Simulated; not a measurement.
# The substitutional impurity Ge_B in BP (F-43m) at charge 0

One charge state (0) of a substitutional impurity in BP (F-43m), run in a cell of 54 host atoms with 1 B taken out and 1 Ge put in.

Main program and level: unnamed code; plane-wave PAW DFT, r2SCAN; relaxation and single points of a defect supercell.

**1. The structure**

The cell holds 54 atoms: 26 B, 27 P and 1 Ge. Cell: a = 9.623 Å, b = 9.623 Å, c = 9.623 Å, α = 60.0°, β = 60.0°, γ = 60.0°. It derives from BP (space group F-43m). Nearest the centre at fractional (0.667, 0.333, 0.667): Ge47 at 0.00 Å, P22 at 1.96 Å, P40 at 1.96 Å, P24 at 1.96 Å, P28 at 1.96 Å, B41 at 3.21 Å, B35 at 3.21 Å, B29 at 3.21 Å.

Structure file:

```xyz
54
Lattice="0.0000 6.8046 6.8046 6.8046 0.0000 6.8046 6.8046 6.8046 0.0000" Properties=species:S:1:pos:R:3 pbc="T T T"
B     0.0000    0.0000    0.0000
P     3.4023    3.4023    3.4023
B     2.2682    2.2682    0.0000
P     5.6705    5.6705    3.4023
B     4.5364    4.5364    0.0000
P     7.9386    7.9386    3.4023
B     2.2682    0.0000    2.2682
P     5.6705    3.4023    5.6705
B     4.5364    2.2682    2.2682
P     7.9386    5.6705    5.6705
B     6.8046    4.5364    2.2682
P    10.2068    7.9386    5.6705
B     4.5364    0.0000    4.5364
P     7.9386    3.4023    7.9386
B     6.8046    2.2682    4.5364
P    10.2068    5.6705    7.9386
B     9.0727    4.5364    4.5364
P    12.4750    7.9386    7.9386
B     0.0000    2.2682    2.2682
P     3.4023    5.6705    5.6705
B     2.2682    4.5364    2.2682
P     5.6705    7.9386    5.6705
B     4.5364    6.8046    2.2682
P     7.9386   10.2068    5.6705
B     2.2682    2.2682    4.5364
P     5.6705    5.6705    7.9386
B     4.5364    4.5364    4.5364
P     7.9386    7.9386    7.9386
B     6.8046    6.8046    4.5364
P    10.2068   10.2068    7.9386
B     4.5364    2.2682    6.8046
P     7.9386    5.6705   10.2068
B     6.8046    4.5364    6.8046
P    10.2068    7.9386   10.2068
B     9.0727    6.8046    6.8046
P    12.4750   10.2068   10.2068
B     0.0000    4.5364    4.5364
P     3.4023    7.9386    7.9386
B     2.2682    6.8046    4.5364
P     5.6705   10.2068    7.9386
B     4.5364    9.0727    4.5364
P     7.9386   12.4750    7.9386
B     2.2682    4.5364    6.8046
P     5.6705    7.9386   10.2068
B     4.5364    6.8046    6.8046
P     7.9386   10.2068   10.2068
Ge    6.8046    9.0727    6.8046
P    10.2068   12.4750   10.2068
B     4.5364    4.5364    9.0727
P     7.9386    7.9386   12.4750
B     6.8046    6.8046    9.0727
P    10.2068   10.2068   12.4750
B     9.0727    9.0727    9.0727
P    12.4750   12.4750   12.4750
```

The host's dielectric constants go in as inputs: 9.31 for the electrons alone, 9.42 with the ions, computed on the host (DFPT, PBEsol, on the r2SCAN cell), and a cell off the functional's own equilibrium shifts the ionic part.

The cell's shortest repeat is 9.6 Å.

Spin is on, and the cell's moment is fixed at 1 μB.

**2. Geometry, r2SCAN**

Random displacements of about 0.05 Å break the site symmetry at the start, so that the relaxation can reach a distorted minimum if there is one. Forces are taken on a 2×2×2 shifted mesh. The electron count is odd, so at least one spin is unpaired; this run locks the moment at 1 μB.

The input, q0_M1.relax/input.yaml:

```yaml
crystal:
  lattice:
    - [0.0, 2.26818541, 2.26818541]
    - [2.26818541, 0.0, 2.26818541]
    - [2.26818541, 2.26818541, 0.0]
  atoms:
    - { symbol: B, position: [0.0, 0.0, 0.0] }
    - { symbol: P, position: [0.75, 0.75, 0.75] }
  supercell: [3, 3, 3]
  defects: [{ substitution: { at: 46, symbol: Ge } }]
basis:
  ecutwfc: 500
  xc_grid: 2
hamiltonian:
  xc: r2scan
  pseudopotentials: { kind: paw, paw: { folder: soft_1 } }
kpoints:
  mp_grid: { grid: [2, 2, 2], shift: [0.5, 0.5, 0.5] }
magnetization:
  spin_polarized: true
  initial_magnetization: 1
  spin_locking: { lock_magnetization: hard }
scf:
  occupations: { method: fixed }
  max_iter: 60
output:
  forces: true
  charged_corrections: { epsilon: 9.31, static_epsilon: 9.42 }
relax:
  f_tol: 0.02
  max_steps: 80
  random_displacement: { amplitude: 0.05, seed: 5641 }
checkpoint:
  write: "../q0_M1.relax.run"
  compress: false
  write_wavefunctions: true
  write_every: 100000
```

Run with:

```bash
$ dft run input.yaml --threads 4 --pin off --max-ram 7536MiB --backend cpu --events-out ev --progress --plain --runs-dir out
```

Numbers of over 12 decimals in the logs are rounded to 6 here.

The log of the run:

```text
[... repeated set-up lines and file paths are left out, and long positions are rounded to six places ...]
Warning: This run holds its total moment fixed (magnetization.spin_locking.lock_magnetization: hard) and mixes its density by anderson or broyden (scf.mixing.algorithm, typed or taken by auto). [...]
Engine: dft, aarch64-unknown-linux-gnu
Pseudopotentials: kind: paw
Pseudopotential: B, paw, valence charge 3, recommended cutoff 500 eV (meta_gga), soft_1/B.paw
Pseudopotential: P, paw, valence charge 5, recommended cutoff 500 eV (meta_gga), soft_1/P.paw
Pseudopotential: Ge, paw, valence charge 14, recommended cutoff 500 eV (meta_gga), soft_1/Ge.paw
Functional definition: r2SCAN
  parameter k0 = 0.174
  parameter k1 = 0.065
  parameter a1 = 4.9479
  exchange = r2scan_x(k0 = k0, k1 = k1, a1 = a1)
  correlation = r2scan_c
Crystal: 54 atoms, lattice volume = 630.129 Å³
Basis set: ecut = 500 eV, 16049 PW (Γ), exchange–correlation on 144×144×144 points (8 copies of the dense FFT grid, shifted against one another)
Bands: 168, of which v1, the nominal top of the filled ones, is band 114 counted from 1 (113 counted from 0)
Symmetry: 1 space group operations
k-points: 4 of 8 (time reversal used)
Non-local potential: B, projectors of the file, l = 0: 2, l = 1: 2, l = 2: 1
Non-local potential: P, projectors of the file, l = 0: 2, l = 1: 2, l = 2: 1
Non-local potential: Ge, projectors of the file, l = 0: 2, l = 1: 2, l = 2: 3, l = 3: 1
PAW form: soft (Blöchl's): semilocal exchange-correlation on the pseudo side does not see the compensation charge
PAW frozen core: B, regenerated for the run's functional (the file was generated under x = pbe(κ = 0.804, μ = 0.219515), c = pbe(β = 0.066725))
PAW frozen core: P, regenerated for the run's functional (the file was generated under x = pbe(κ = 0.804, μ = 0.219515), c = pbe(β = 0.066725))
PAW frozen core: Ge, regenerated for the run's functional (the file was generated under x = pbe(κ = 0.804, μ = 0.219515), c = pbe(β = 0.066725))
PAW one-centre angular grid: B, 302 points (default); XC on 223 of its mesh's 2233 points in the sphere
PAW one-centre angular grid: P, 302 points (default); XC on 160 Gauss nodes
PAW one-centre angular grid: Ge, 590 points (default); XC on 160 Gauss nodes
Initial density: superposition of atomic densities (chi_scale 0.1, normalization cell)
Starting moments: Σ|m| = 1 μB on 54 of 54 sites
Initial wavefunctions: pseudopotential atomic-orbital guess
Functional: x = r2scan, c = r2scan; τ floored in thin density (d = 2e-4 eV/Å³)
SCF iter   1: F=—  HF=-28898.032440 eV  |F-HF|=—  |Δ(HF+E_count)|=         —  Δρ=4.27e-2 (↑4.21e-2 ↓4.27e-2)  dr2=4.86e1  dr2_τ=1.40e0  dr2_m=2.34e-3  M=1.000 μB ∫|m|=1.000 μB  β_m=1.20  ethr=3.10e-3  ⟨swp⟩=6.2  Hψ=4816  notcnv=0  defer=408
preconditioner: auto → Resta (q_TF=auto, 2.301 Å⁻¹)  ε∞=4.4  [insulator: Δε(μ)=0.026 eV  Ē_g=11.736 eV  n_scr=136 (ndim 8)  ℏωp=21.8 eV  f_vac=0.000  ε∞_Penn≈4.4]
spin=Collinear: Resta preconditioning applied to the charge; magnetization (m = ρ↑ − ρ↓) channel mixes plain (no charge-response kernel on spin).
SCF iter   2: F=—  HF=-28891.713207 eV  |F-HF|=—  |Δ(HF+E_count)|=    6.32e0  Δρ=2.95e-2 (↑2.94e-2 ↓2.95e-2)  dr2=2.19e1  dr2_τ=4.85e-2  dr2_m=8.01e-5  M=1.000 μB ∫|m|=1.005 μB  β_m=1.20  ethr=3.10e-3  ⟨swp⟩=2.2  Hψ=2097  notcnv=0  defer=402  κ⁻¹=1.0e0(r=1)
SCF iter   3: F=—  HF=-28888.591530 eV  |F-HF|=—  |Δ(HF+E_count)|=    3.12e0  Δρ=1.05e-2 (↑1.05e-2 ↓1.05e-2)  dr2=2.52e0  dr2_τ=1.00e-2  dr2_m=9.65e-5  M=1.000 μB ∫|m|=1.019 μB  β_m=1.20  ethr=3.10e-3  ⟨swp⟩=2.9  Hψ=1906  notcnv=0  defer=409  κ⁻¹=6.4e-2(r=2)
SCF iter   4: F=—  HF=-28888.489198 eV  |F-HF|=—  |Δ(HF+E_count)|=   1.02e-1  Δρ=5.07e-3 (↑5.07e-3 ↓5.07e-3)  dr2=6.87e-1  dr2_τ=1.84e-3  dr2_m=1.64e-5  M=1.000 μB ∫|m|=1.018 μB  β_m=1.20  ethr=1.11e-3  ⟨swp⟩=3.0  Hψ=1887  notcnv=0  defer=414  κ⁻¹=7.1e-3(r=3)
SCF iter   5: F=—  HF=-28888.459767 eV  |F-HF|=—  |Δ(HF+E_count)|=   2.94e-2  Δρ=1.01e-3 (↑1.01e-3 ↓9.96e-4)  dr2=1.45e-2  dr2_τ=4.74e-4  dr2_m=4.10e-5  M=1.000 μB ∫|m|=1.017 μB  β_m=1.20  ethr=3.03e-4  ⟨swp⟩=3.4  Hψ=1805  notcnv=0  defer=419  κ⁻¹=1.2e-4(r=4)
SCF iter   6: F=—  HF=-28888.463586 eV  |F-HF|=—  |Δ(HF+E_count)|=   3.82e-3  Δρ=7.11e-4 (↑7.05e-4 ↓7.11e-4)  dr2=6.72e-3  dr2_τ=1.65e-4  dr2_m=8.48e-6  M=1.000 μB ∫|m|=1.018 μB  β_m=1.20  ethr=6.38e-6  ⟨swp⟩=2.9  Hψ=1563  notcnv=0  defer=420  κ⁻¹=8.2e-5(r=5)
SCF iter   7: F=—  HF=-28888.467248 eV  |F-HF|=—  |Δ(HF+E_count)|=   3.66e-3  Δρ=1.59e-4 (↑1.59e-4 ↓1.46e-4)  dr2=4.69e-4  dr2_τ=5.20e-6  dr2_m=7.29e-6  M=1.000 μB ∫|m|=1.017 μB  β_m=1.20  ethr=2.96e-6  ⟨swp⟩=2.0  Hψ=2237  notcnv=0  defer=420  κ⁻¹=8.1e-6(r=6)
SCF iter   8: F=—  HF=-28888.467351 eV  |F-HF|=—  |Δ(HF+E_count)|=   1.02e-4  Δρ=9.69e-5 (↑9.21e-5 ↓9.69e-5)  dr2=1.73e-4  dr2_τ=8.37e-7  dr2_m=1.19e-6  M=1.000 μB ∫|m|=1.017 μB  β_m=1.20  ethr=2.07e-7  ⟨swp⟩=2.0  Hψ=1314  notcnv=0  defer=420  κ⁻¹=4.6e-6(r=7)
SCF iter   9: F=—  HF=-28888.467411 eV  |F-HF|=—  |Δ(HF+E_count)|=   6.06e-5  Δρ=2.58e-5 (↑2.58e-5 ↓2.40e-5)  dr2=8.35e-6  dr2_τ=1.73e-7  dr2_m=3.32e-7  M=1.000 μB ∫|m|=1.017 μB  β_m=1.20  ethr=4.41e-9  ⟨swp⟩=4.2  Hψ=5177  notcnv=0  κ⁻¹=2.9e-7(r=8)
SCF iter  10: F=-28888.467410 eV  HF=-28888.467413 eV  |F-HF|=2.86e-6  |Δ(HF+E_count)|=   1.43e-6  Δρ=1.18e-5 (↑1.04e-5 ↓1.18e-5)  dr2=2.11e-6  dr2_τ=1.01e-7  dr2_m=1.91e-8  M=1.000 μB ∫|m|=1.017 μB  ethr=3.68e-9  ⟨swp⟩=4.1  Hψ=3600  notcnv=0
SCF 1 converged in 10 iterations: F = -28888.467410 eV  dr2 = 2.11e-6
  greatest PAW one-centre occupation: 0.998 electrons in one spin orbital (limit 2), on the Ge atom at site 46 (counted from 0), in its partial waves of l = 2
relax step   1: F+E_penalty+E_count = -28888.46740980 eV  Δ(F+E_penalty+E_count) = +0.000e0 eV  max|allowed force component| = 6.606e0 eV/Å  Δτ_max = 0.0000 Å  (10 SCF iters, dr2 threshold 1.00e-5 eV, accepted)
[... the SCF cycles and remarks between the steps are left out from here to the last step ...]
relax step   2: F+E_penalty+E_count = -28892.78516568 eV  Δ(F+E_penalty+E_count) = -4.318e0 eV  max|allowed force component| = 1.568e0 eV/Å  Δτ_max = 0.1946 Å  (8 SCF iters, dr2 threshold 1.00e-4 eV, accepted)
relax step   3: F+E_penalty+E_count = -28893.36110645 eV  Δ(F+E_penalty+E_count) = -5.759e-1 eV  max|allowed force component| = 9.590e-2 eV/Å  Δτ_max = 0.0686 Å  (7 SCF iters, dr2 threshold 1.00e-4 eV, accepted)
relax step   4: F+E_penalty+E_count = -28893.36491160 eV  Δ(F+E_penalty+E_count) = -3.805e-3 eV  max|allowed force component| = 4.606e-2 eV/Å  Δτ_max = 0.0107 Å  (8 SCF iters, dr2 threshold 5.75e-7 eV, accepted)
SCF iter   1: F=—  HF=-28893.365650 eV  |F-HF|=—  |Δ(HF+E_count)|=         —  Δρ=7.61e-5 (↑7.39e-5 ↓7.61e-5)  dr2=1.07e-4  dr2_τ=1.46e-5  dr2_m=9.26e-8  M=1.000 μB ∫|m|=1.022 μB  β_m=1.20  ethr=4.75e-7  ⟨swp⟩=5.0  Hψ=2676  notcnv=0  defer=419
SCF iter   2: F=—  HF=-28893.365696 eV  |F-HF|=—  |Δ(HF+E_count)|=   4.62e-5  Δρ=5.67e-5 (↑5.63e-5 ↓5.67e-5)  dr2=5.64e-5  dr2_τ=1.08e-7  dr2_m=3.07e-9  M=1.000 μB ∫|m|=1.022 μB  β_m=1.20  ethr=4.72e-8  ⟨swp⟩=2.6  Hψ=2094  notcnv=0  defer=419  κ⁻¹=1.0e0(r=1)
SCF iter   3: F=—  HF=-28893.365483 eV  |F-HF|=—  |Δ(HF+E_count)|=   2.13e-4  Δρ=2.53e-5 (↑2.53e-5 ↓2.51e-5)  dr2=9.90e-6  dr2_τ=2.64e-8  dr2_m=2.58e-9  M=1.000 μB ∫|m|=1.022 μB  β_m=1.20  ethr=2.49e-8  ⟨swp⟩=2.5  Hψ=1671  notcnv=0  defer=400  κ⁻¹=2.4e-1(r=2)
SCF iter   4: F=—  HF=-28893.365484 eV  |F-HF|=—  |Δ(HF+E_count)|=   7.65e-7  Δρ=7.45e-6 (↑7.45e-6 ↓7.36e-6)  dr2=1.26e-6  dr2_τ=2.36e-9  dr2_m=6.40e-10  M=1.000 μB ∫|m|=1.022 μB  β_m=1.20  ethr=4.36e-9  ⟨swp⟩=3.0  Hψ=1911  notcnv=0  defer=400  κ⁻¹=6.3e-3(r=3)
SCF iter   5: F=—  HF=-28893.365484 eV  |F-HF|=—  |Δ(HF+E_count)|=   1.41e-7  Δρ=1.91e-6 (↑1.91e-6 ↓1.90e-6)  dr2=8.04e-8  dr2_τ=3.08e-10  dr2_m=1.37e-9  M=1.000 μB ∫|m|=1.022 μB  β_m=1.20  ethr=4.41e-11  ⟨swp⟩=3.2  Hψ=4554  notcnv=0  κ⁻¹=4.1e-4(r=4)
SCF iter   6: F=—  HF=-28893.365484 eV  |F-HF|=—  |Δ(HF+E_count)|=   2.24e-8  Δρ=1.12e-6 (↑1.07e-6 ↓1.12e-6)  dr2=2.89e-8  dr2_τ=1.16e-10  dr2_m=2.96e-10  M=1.000 μB ∫|m|=1.022 μB  β_m=1.20  ethr=3.54e-11  ⟨swp⟩=3.5  Hψ=2991  notcnv=0  κ⁻¹=2.9e-4(r=5)
SCF iter   7: F=-28893.365484 eV  HF=-28893.365484 eV  |F-HF|=1.17e-9  |Δ(HF+E_count)|=   6.76e-9  Δρ=3.92e-7 (↑3.62e-7 ↓3.92e-7)  dr2=2.56e-9  dr2_τ=2.01e-11  dr2_m=1.10e-10  M=1.000 μB ∫|m|=1.022 μB  ethr=1.28e-11  ⟨swp⟩=3.0  Hψ=2932  notcnv=0
SCF 5 converged in 7 iterations: F = -28893.365484 eV  dr2 = 2.56e-9
relax step   5: F+E_penalty+E_count = -28893.36548402 eV  Δ(F+E_penalty+E_count) = -5.724e-4 eV  max|allowed force component| = 6.019e-3 eV/Å  Δτ_max = 0.0020 Å  (7 SCF iters, accepted)
NSCF: frozen V_eff on 4 k-points
the band table was solved once a step of the walk had ended and its energy, with any forces and stress, was formed, with the checks that follow a solve (8160 applications of the Hamiltonian). They found nothing against the state; [...]
iter 1 solved again at ethr=1.12e-12 eV; its pass at ethr=3.10e-3 eV (dr2=2.55e-9 eV) is discarded
SCF iter   1: F=—  HF=-28893.365484 eV  |F-HF|=—  |Δ(HF+E_count)|=         —  Δρ=3.90e-7 (↑3.61e-7 ↓3.90e-7)  dr2=2.55e-9  dr2_τ=2.01e-11  dr2_m=1.07e-10  M=1.000 μB ∫|m|=1.022 μB  β_m=1.20  ethr=1.12e-12  ⟨swp⟩=2.5  Hψ=4587  notcnv=0
SCF iter   2: F=-28893.365484 eV  HF=-28893.365484 eV  |F-HF|=7.24e-10  |Δ(HF+E_count)|=  7.71e-10  Δρ=2.70e-7 (↑2.69e-7 ↓2.70e-7)  dr2=1.48e-9  dr2_τ=1.10e-11  dr2_m=6.46e-12  M=1.000 μB ∫|m|=1.022 μB  ethr=1.12e-12  ⟨swp⟩=2.0  Hψ=2284  notcnv=0
SCF 6 converged in 2 iterations: F = -28893.365484 eV  dr2 = 1.48e-9
NSCF: frozen V_eff on 4 k-points
the band table was solved once a step of the walk had ended and its energy, with any forces and stress, was formed, with the checks that follow a solve (4973 applications of the Hamiltonian). They found nothing against the state; [...]
SCF converged after 2 iterations
Stability not checked: this state was not tested for a lower state beside it, because the mixer in use, unlike msr1, does not test its closes by its own steps (another_mixer; see scf.mixing.algorithm and scf.lower_state_search)
Magnetization: 1.0000 μB (114.0000 up, 113.0000 down)
Absolute magnetization: 1.0187 μB (∫|ρ↑−ρ↓|, with the PAW one-centre terms)
Spin contamination: 0.0006 ħ² per cell (⟨S²⟩ above its minimum at these occupations)
Per-site moments (μB) at R_I (Å): [(0.00511338, 0.808487), (0.00508981, 0.798247), (0.00524657, 0.808764), [... 51 left out ...]
Free energy (F): -28893.365484 eV
Harris-Foulkes:  -28893.365484 eV  (|F-HF|=7.24e-10)
Internal energy: -28893.365484 eV  (E = F + TS)
E sigma→0 (E₀):  -28893.365484 eV
Fermi energy:    11.032030 (↑ 11.032030, ↓ 9.263920) eV
--- Per-component energies (eV) ---
  E_band       = 408.894217
  E_kinetic    = 3325.757955
  E_local      = -4306.339143  (includes V_loc(G=0)·N_el)
  E_nonlocal   = 1263.405114
  E_hartree    = 1775.410984
  E_xc         = -2783.716550
  E_vxc        = -2982.536129  (∫ρ·V_xc dr)
  E_paw        = -19379.844028  (= ΣΔE_a)
  E_vpaw       = -577.860143  (= ΣTr[D̂ρ^β])
  E_aug_tail   = 0.000003  (compensation charges beyond the density's cutoff)
  E_vtau       = 135.644505  (kinetic-family band-sum trace: ∫τ·v_τ [+ j·A + Jᵃ·Aᵃ] dr)
  E_ewald      = -8784.021819
  E_core_change = -4.017999  (= ΣΔE_core)
  E_smearing   = -0.000000  (= −TS)
  E_closure    = 0.000000  (closes the sum)
  Σ components = -28893.365484   (vs F -28893.365484, Δ=0.00e0)
--- Forces (eV/Å), atoms counted from 1 ---
  atom   1  B      0.00227140    -0.00006169     0.00089240
  atom   2  P     -0.00159925    -0.00283834    -0.00162415
  [... 19 atoms left out ...]
  atom  22  P     -0.00344596    -0.00203699     0.00107195
  [... 1 atom left out ...]
  atom  24  P     -0.00493102    -0.00373508     0.00301740
  atom  25  B     -0.00060795    -0.00106965     0.00121199
  [... 2 atoms left out ...]
  atom  28  P     -0.00183147     0.00163414     0.00245070
  atom  29  B      0.00075678     0.00147200    -0.00090844
  [... 5 atoms left out ...]
  atom  35  B      0.00004776    -0.00144935    -0.00041543
  [... 4 atoms left out ...]
  atom  40  P     -0.00146574    -0.00267485     0.00101974
  atom  41  B      0.00012509     0.00127743    -0.00257126
  [... 3 atoms left out ...]
  atom  45  B      0.00069990     0.00122632    -0.00053854
  [... 1 atom left out ...]
  atom  47  Ge     0.00596626     0.00511123    -0.00336811
  [... 7 atoms left out ...]
  max |Σ_I F_I| component: 2.94e-3 eV/Å
--- Band table (eV; the first three rows and the last of 8) ---
  k-point 0 ↑: bands = ["-15.8280", "-15.8274", "-15.8273", "-15.7632", [... 160 left out ...] "15.8919", "15.9309", "15.9311", "16.9721"]
  k-point 1 ↑: bands = ["-15.8280", "-15.8273", "-15.8273", "-15.7632", [... 160 left out ...] "15.9048", "15.9219", "15.9962", "16.0433"]
  [... further k-points left out ...]
--- Relaxed structure (5 steps of the walk, 5 accepted, 0 SCFs on fresh bases) ---
  F+E_penalty+E_count = -28893.36548402 eV   max|allowed force component| = 6.019e-3 eV/Å
  atoms:
    - { symbol: B, position: [-4.880393352976176e-5, 0.000120, 0.000753] }
    - { symbol: P, position: [0.249393, 0.250719, 0.250197] }
    [... 19 atoms left out ...]
    - { symbol: P, position: [0.573219, 0.240788, 0.574054] }
    [... 1 atom left out ...]
    - { symbol: P, position: [0.572945, 0.240492, 0.946480] }
    - { symbol: B, position: [0.328661, 0.334347, 0.003921] }
    [... 2 atoms left out ...]
    - { symbol: P, position: [0.572925, 0.613237, 0.573749] }
    - { symbol: B, position: [0.328562, 0.334506, 0.667755] }
    [... 5 atoms left out ...]
    - { symbol: B, position: [0.328654, 0.670635, 0.667634] }
    [... 4 atoms left out ...]
    - { symbol: P, position: [0.945680, 0.240472, 0.573760] }
    - { symbol: B, position: [0.666955, -0.003871, 0.667748] }
    [... 3 atoms left out ...]
    - { symbol: B, position: [0.666940, 0.334502, 0.329374] }
    [... 1 atom left out ...]
    - { symbol: Ge, position: [0.666484, 0.334039, 0.667227] }
    [... 7 atoms left out ...]
```

It took 5.9 min on 4 threads of Arm Neoverse V1, shared host; peak memory 3.7 GiB; 23 min of CPU time.

Relaxation path:

```
step  energy less that of the first step (eV)  largest force component (eV/Å)
   1                                   0.0000                          6.6057
   2                                  -4.3178                          1.5677
   3                                  -4.8937                          0.0959
   4                                  -4.8975                          0.0461
   5                                  -4.8981                          0.0060
```

The atoms that moved most (Å, from the sites as typed, ahead of the random displacement, the mean shift of all atoms taken out):

```
atom      dx      dy      dz  length
 P28   0.132  -0.136   0.132   0.231
 P40  -0.136   0.132   0.132   0.231
 P24   0.132   0.132  -0.136   0.231
 P22  -0.132  -0.132  -0.132   0.229
 B51  -0.005  -0.026   0.027   0.038
  B9  -0.026  -0.005   0.027   0.038
 B25   0.027  -0.005  -0.026   0.038
 B35   0.027  -0.026  -0.006   0.038
```

The largest force component ends at 0.0060 eV/Å, within the tolerance of 0.02 eV/Å. The energy fell by 4.90 eV, counted from the randomly displaced start.

Neighbours of Ge47 at the end:

```
atom  distance (Å)
 P40         2.194
 P28         2.194
 P24         2.194
 P22         2.198
 B11         3.241
 B53         3.241
 B43         3.241
 B51         3.245
  B9         3.245
 B35         3.245
  B5         3.245
 B37         3.245
 B25         3.245
 B45         3.247
 B41         3.247
 B29         3.247
```

[end of part 1 of 2]

[Logs are printed without paths, hosts, clocks, repeated set-up lines and the standing remarks that a program may print on its own settings, such as how far it seeks lower states.]

[Hosts, paths, dates, database ids (printed as entryN), source tags and the programs' standing remarks are cut or masked in the printed files.]

[A defect's name tells the site on which it was built; relaxed atoms can leave that site.]

[For some hosts the program warned that the k-mesh of the response run may be too coarse for force constants and the static dielectric constant; such warnings are not shown here.]
